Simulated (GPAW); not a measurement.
# Optical response of LiBr

Wanted: where LiBr starts to absorb, how strongly, and its refractive index.

Calculated with GPAW 26.7.0; DFT, PBE, plane-wave PAW (GPAW data sets), scalar-relativistic, RPA, optical limit.

## (1) The starting structure

It takes space group Fm-3m (No. 225, cubic). The conventional cell has a = 5.501 Å, b = 5.501 Å, c = 5.501 Å, α = 90.00°, β = 90.00°, γ = 90.00°. Nearest to Br lie 6 Li at 2.75 Å. Nearest to Li lie 6 Br at 2.75 Å. Farther neighbours and most contacts between anions are not listed.

Structure file:

```cif
data_structure
_symmetry_space_group_name_H-M 'P 1'
_symmetry_Int_Tables_number 1
_cell_length_a 3.8900
_cell_length_b 3.8900
_cell_length_c 3.8900
_cell_angle_alpha 60.000
_cell_angle_beta 60.000
_cell_angle_gamma 60.000
_cell_volume 41.62
loop_
_atom_site_label
_atom_site_type_symbol
_atom_site_fract_x
_atom_site_fract_y
_atom_site_fract_z
_atom_site_occupancy
Br1 Br 0.50000 0.50000 0.50000 1
Li2 Li 0.00000 0.00000 0.00000 1
```

## (2) Dielectric function, RPA

Transitions between filled and empty bands, summed over the zone, give the optical response, so mesh, band count and broadening shape it.

The induced potential is part of this response.

The input, df.py:

```python
from gpaw.response.df import DielectricFunction

df = DielectricFunction('full.gpw', frequencies={'type': 'nonlinear', 'domega0': 0.03, 'omega2': 8},
                        ecut=50,
                        eta=0.15,
                        nbands=26,
                        txt='df.txt')
for direction in ['x', 'z']:
    df.get_dielectric_function(xc='RPA', direction=direction, filename=f'df_{direction}.csv')
```

Started as:

```
$ OMP_NUM_THREADS=1 python df.py
```

Numbers of over 12 decimals in the logs are rounded to 6 here.

Log:

```text
Using integrator: PointIntegrator
NonLinearFrequencyDescriptor(from 0.000 to 51.418 eV, 469 points)
Nonperiodic BCs:  [False False False]
Using integrator: PointIntegrator
NonLinearFrequencyDescriptor(from 0.000 to 51.418 eV, 469 points)
Nonperiodic BCs:  [False False False]

Calculating chi0 body with:
    Ground state adapter containing:
    Number of spins: 1
    Number of kpoints: 1331
    Number of irreducible kpoints: 56
    Number of completely occupied states: 4
    Number of partially occupied states: 4

    Linear response parametrization:
    q_c: [0.0, 0.0, 0.0]
    Number of frequency points: 469
    Planewave cutoff: 50.0
    Number of bands: 26
    Number of planewaves: 27
    Broadening (eta): 0.15

Integrating chi0 body.

Symmetries of q_c:
    Direct symmetries (Uq -> q): 48
    Indirect symmetries (TUq -> q): 0
In total 48 allowed symmetries.

56 groups of equivalent kpoints. 95.792637% reduction.

Integral kind: spectral function

Calculating chi0 optical extensions with:
    Ground state adapter containing:
    Number of spins: 1
    Number of kpoints: 1331
    Number of irreducible kpoints: 56
    Number of completely occupied states: 4
    Number of partially occupied states: 4

    Linear response parametrization:
    Number of frequency points: 469
    Planewave cutoff: 50.0
    Number of bands: 26
    Number of planewaves: 27
    Broadening (eta): 0.15
Integrating chi0 head and wings.

Symmetries of q_c:
    Direct symmetries (Uq -> q): 48
    Indirect symmetries (TUq -> q): 0
In total 48 allowed symmetries.

56 groups of equivalent kpoints. 95.792637% reduction.

Integral kind: spectral function wings
```

Wall time 5.7 s (1 thread of Arm Neoverse V1, shared host); peak memory 0.18 GiB.

Numbers from this step:

```
electronic dielectric constant ε∞, mean over x, y and z (by symmetry where fewer were run) : 3.136
main peak of Im epsilon, first axis                                                        : 7.778 eV
```

The Im ε, E ∥ x or z has structure finer than the step of the table below, so its rows give means over 0.5 eV, whole bins alone (the curve runs from 0 to 14.0 eV). Peaks (eV: height): 7.04: 4.63, 7.79: 5.88, 8.89: 4.10.

Values under the direct gap are tails of Lorentzian lines. Im ε, E ∥ x or z against photon energy; means over each step:

| photon energy (eV) | Im ε, E ∥ x or z |
| --- | --- |
| 0.5 | 0.00465 |
| 1.0 | 0.00958 |
| 1.5 | 0.0151 |
| 2.0 | 0.0216 |
| 2.5 | 0.0298 |
| 3.0 | 0.0409 |
| 3.5 | 0.0570 |
| 4.0 | 0.0838 |
| 4.5 | 0.144 |
| 5.0 | 0.399 |
| 5.5 | 1.01 |
| 6.0 | 2.47 |
| 6.5 | 3.81 |
| 7.0 | 3.91 |
| 7.5 | 4.76 |
| 8.0 | 3.98 |
| 8.5 | 3.11 |
| 9.0 | 3.86 |
| 9.5 | 3.51 |
| 10.0 | 3.48 |
| 10.5 | 3.12 |
| 11.0 | 3.28 |
| 11.5 | 2.71 |
| 12.0 | 2.60 |
| 12.5 | 1.63 |
| 13.0 | 1.22 |
| 13.5 | 0.910 |

Re ε, E ∥ x or z against photon energy:

| photon energy (eV) | Re ε, E ∥ x or z |
| --- | --- |
| 0.0 | 3.14 |
| 0.5 | 3.14 |
| 1.0 | 3.17 |
| 1.5 | 3.21 |
| 2.0 | 3.27 |
| 2.5 | 3.35 |
| 3.0 | 3.47 |
| 3.5 | 3.63 |
| 4.0 | 3.85 |
| 4.5 | 4.20 |
| 5.0 | 4.76 |
| 5.5 | 5.36 |
| 6.0 | 5.95 |
| 6.5 | 4.69 |
| 7.0 | 4.07 |
| 7.5 | 4.07 |
| 8.0 | -0.0879 |
| 8.5 | 2.38 |
| 9.0 | 1.33 |
| 9.5 | 1.25 |
| 10.0 | 0.409 |
| 10.5 | 0.622 |
| 11.0 | 0.144 |
| 11.5 | -0.161 |
| 12.0 | -0.685 |
| 12.5 | -0.769 |
| 13.0 | -0.851 |
| 13.5 | -0.276 |

The reflectivity at normal incidence, E ∥ x or z has structure finer than the step of the table below, so its rows give means over 0.5 eV, whole bins alone (the curve runs from 0 to 14.0 eV). Peaks (eV: height): 7.04: 22.4, 7.91: 30.7, 11.25: 28.3, 12.26: 39.5, 13.17: 38.9, 13.77: 30.9.

Reflectivity at normal incidence, E ∥ x or z against photon energy; means over each step:

| photon energy (eV) | reflectivity at normal incidence, E ∥ x or z (%) |
| --- | --- |
| 0.5 | 7.77 |
| 1.0 | 7.87 |
| 1.5 | 8.04 |
| 2.0 | 8.28 |
| 2.5 | 8.62 |
| 3.0 | 9.09 |
| 3.5 | 9.72 |
| 4.0 | 10.6 |
| 4.5 | 11.9 |
| 5.0 | 13.9 |
| 5.5 | 16.2 |
| 6.0 | 19.7 |
| 6.5 | 20.6 |
| 7.0 | 20.1 |
| 7.5 | 23.1 |
| 8.0 | 23.8 |
| 8.5 | 16.1 |
| 9.0 | 21.1 |
| 9.5 | 20.0 |
| 10.0 | 22.7 |
| 10.5 | 21.0 |
| 11.0 | 24.9 |
| 11.5 | 25.9 |
| 12.0 | 31.4 |
| 12.5 | 34.2 |
| 13.0 | 36.2 |
| 13.5 | 28.5 |

The refractive index n and extinction k by photon energy:

| photon energy (eV) | n | k |
| --- | --- | --- |
| 0.0 | 1.77 | 0 |
| 0.5 | 1.77 | 0.00131 |
| 1.0 | 1.78 | 0.00269 |
| 1.5 | 1.79 | 0.00420 |
| 2.0 | 1.81 | 0.00596 |
| 2.5 | 1.83 | 0.00811 |
| 3.0 | 1.86 | 0.0109 |
| 3.5 | 1.90 | 0.0149 |
| 4.0 | 1.96 | 0.0211 |
| 4.5 | 2.05 | 0.0337 |
| 5.0 | 2.18 | 0.0836 |
| 5.5 | 2.32 | 0.207 |
| 6.0 | 2.49 | 0.492 |
| 6.5 | 2.33 | 0.854 |
| 7.0 | 2.25 | 1.00 |
| 7.5 | 2.29 | 1.08 |
| 8.0 | 1.36 | 1.39 |
| 8.5 | 1.77 | 0.879 |
| 9.0 | 1.66 | 1.19 |
| 9.5 | 1.56 | 1.09 |
| 10.0 | 1.40 | 1.24 |
| 10.5 | 1.37 | 1.12 |
| 11.0 | 1.32 | 1.27 |
| 11.5 | 1.12 | 1.19 |
| 12.0 | 1.06 | 1.34 |
| 12.5 | 0.721 | 1.14 |
| 13.0 | 0.577 | 1.09 |
| 13.5 | 0.594 | 0.793 |

Values under the direct gap are tails of Lorentzian lines. Loss function −Im 1/ε at q → 0, E ∥ x or z against energy loss; read off at these points:

energy loss (eV), loss function −Im 1/ε at q → 0, E ∥ x or z and a bar:
```
     0.00       0.00 
     0.50       0.00 
     1.00       0.00 
     1.50       0.00 
     2.00       0.00 
     2.50       0.00 
     3.00       0.00 
     3.50       0.00 
     4.00       0.01 
     4.50       0.01 
     5.00       0.02 
     5.50       0.03 #
     6.00       0.06 ##
     6.50       0.11 ###
     7.00       0.12 ####
     7.50       0.12 ####
     8.00       0.27 ########
     8.15       0.36 ###########
     8.50       0.20 ######
     9.00       0.23 #######
     9.50       0.26 ########
    10.00       0.28 ########
    10.50       0.31 #########
    11.00       0.30 #########
    11.50       0.37 ###########
    12.00       0.33 ##########
    12.50       0.50 ###############
    13.00       0.55 ################
    13.43       1.01 ##############################
    13.50       0.98 #############################
```

At chosen wavelengths:

| wavelength (nm) | n | k | R (%) | 1/α |
| --- | --- | --- | --- | --- |
| 1550 | 1.78 | 0.002 | 7.8 | 58 µm |
| 1064 | 1.78 | 0.003 | 7.9 | 27 µm |
| 532 | 1.82 | 0.007 | 8.5 | 5.8 µm |
| 450 | 1.85 | 0.009 | 8.8 | 3.8 µm |
| 365 | 1.89 | 0.014 | 9.6 | 2.1 µm |
| 248 | 2.18 | 0.084 | 13.9 | 236 nm |
| 193 | 2.36 | 0.806 | 20.9 | 19 nm |

Below the direct gap, k and the depth come from the tails of the Lorentzian lines, not from transitions.

Rows near the edge hang on the gap, which this functional as a rule makes too small, and phonon-assisted absorption is left out.

## (3) Summary of results

| Item | Value |
| --- | --- |
| electronic dielectric constant ε∞, mean over x, y and z (by symmetry where fewer were run) (RPA) | 3.14 |
| main peak of Im epsilon, first axis | 7.78 eV |

At this level (PBE, RPA) LiBr has ε∞ = 3.14 and n = 1.78 at 1550 nm, and Im ε peaks at 7.8 eV. Local fields change the static value along x from 3.71 to 3.14 (-15 %). Distinct maxima of Im ε, read by a parabola through the highest points, lie at 6.57 eV (4.1), 7.03 eV (4.6), 7.78 eV (5.9) and 8.90 eV (4.1). Excitons and phonon-assisted transitions are missing; PBE gaps are as a rule too small, which pulls the onset down and ε∞ up. The sum runs over mesh points, so small or evenly spaced maxima can still be ripples of the mesh.

[Machine, clock and banner lines and Python warnings are left out of the logs.]

[Logs are printed without paths, hosts, clocks, repeated set-up lines and the standing remarks that a program may print on its own settings, such as how far it seeks lower states.]

[Hosts, paths, dates, database ids (printed as entryN), source tags and the programs' standing remarks are cut or masked in the printed files.]
